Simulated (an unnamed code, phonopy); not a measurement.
# LiBr: free energy at 0 K against volume, fitted and tested on a withheld row

System: LiBr, 1 Li and 1 Br in the cell, space group Fm-3m. From the study “How LiBr (Fm-3m) expands on warming”.

Method: DFT LDA, scalar-relativistic, plane waves, PAW (unnamed code).

Computed values, one withheld:

| volume (Å³/atom) | free energy at 0 K (meV/atom) |
| --- | --- |
| 18.721 | 2.69 |
| 19.003 | ? |
| 19.096 | 2.26 |
| 19.479 | 3.30 |
| 19.87 | 5.73 |
| 20.268 | 9.48 |
| 20.674 | 14.48 |

What free energy at 0 K should the row at volume = 19.003 Å³/atom hold? Fit a suitable law to the other rows.

**Law.** Energy against volume follows the Birch–Murnaghan form, which is a polynomial in the Eulerian strain: third order, a cubic in t = (V/19.479)^(−2/3) − 1. In symbols, E = c0 + c1 t + c2 t² + c3 t³, with free energy at 0 K in meV/atom.

**Fit.** Least squares on 6 rows gives c0 = 3.2982, c1 = -131.874, c2 = 4040.34 and c3 = 1171.58.

| volume (Å³/atom) | t | computed | fit | computed − fit |
| --- | --- | --- | --- | --- |
| 18.721 | 0.026814 | 2.69 | 2.690 | 0.000 |
| 19.096 | 0.013327 | 2.26 | 2.261 | -0.001 |
| 19.479 | 0 | 3.30 | 3.298 | 0.002 |
| 19.87 | -0.013162 | 5.73 | 5.731 | -0.001 |
| 20.268 | -0.026124 | 9.48 | 9.480 | 0.000 |
| 20.674 | -0.038916 | 14.48 | 14.480 | 0.000 |

The slope vanishes at t = 0.01621, so the minimum lies at V = 19.479 × (1 + t)^(−3/2) = 19.01 Å³/atom. There B = V d²E/dV² = (4/9)(1 + t)² (d²E/dt²) / V = 31.7 GPa.

**Prediction.** At volume = 19.003 Å³/atom, t = 0.01663, so the law predicts 2.228 meV/atom. The computed value is 2.23 meV/atom, within one unit of its last digit of the prediction. The row lies between fitted rows, so this is an interpolation. The miss is of the size of the rounding of the printed values.

Wall times in the study that this comes from, which may hold more runs than are used here (unnamed code, LDA, LiBr, 2 atoms), all on 4 threads of Arm Neoverse V2, shared host:

| run | k-mesh | cutoff | q-mesh | runs | wall time |
| --- | --- | --- | --- | --- | --- |
| SCF | 6×6×6 | 420 eV | – | 1 | 0.26 s |
| cell relaxation | 8×8×8 | 420 eV | – | 3 | 0.57 to 0.86 s each |
| cell relaxation | 8×8×8 | 550 eV | – | 1 | 0.68 s |
| DFPT phonons and thermal expansion | 8×8×8 | 550 eV | 4×4×4 | 1 | 5 min |

[Hosts, paths, dates, database ids (printed as entryN), source tags and the programs' standing remarks are cut or masked in the printed files.]

[A step with changed settings may run another functional than the one named; its input shows which.]
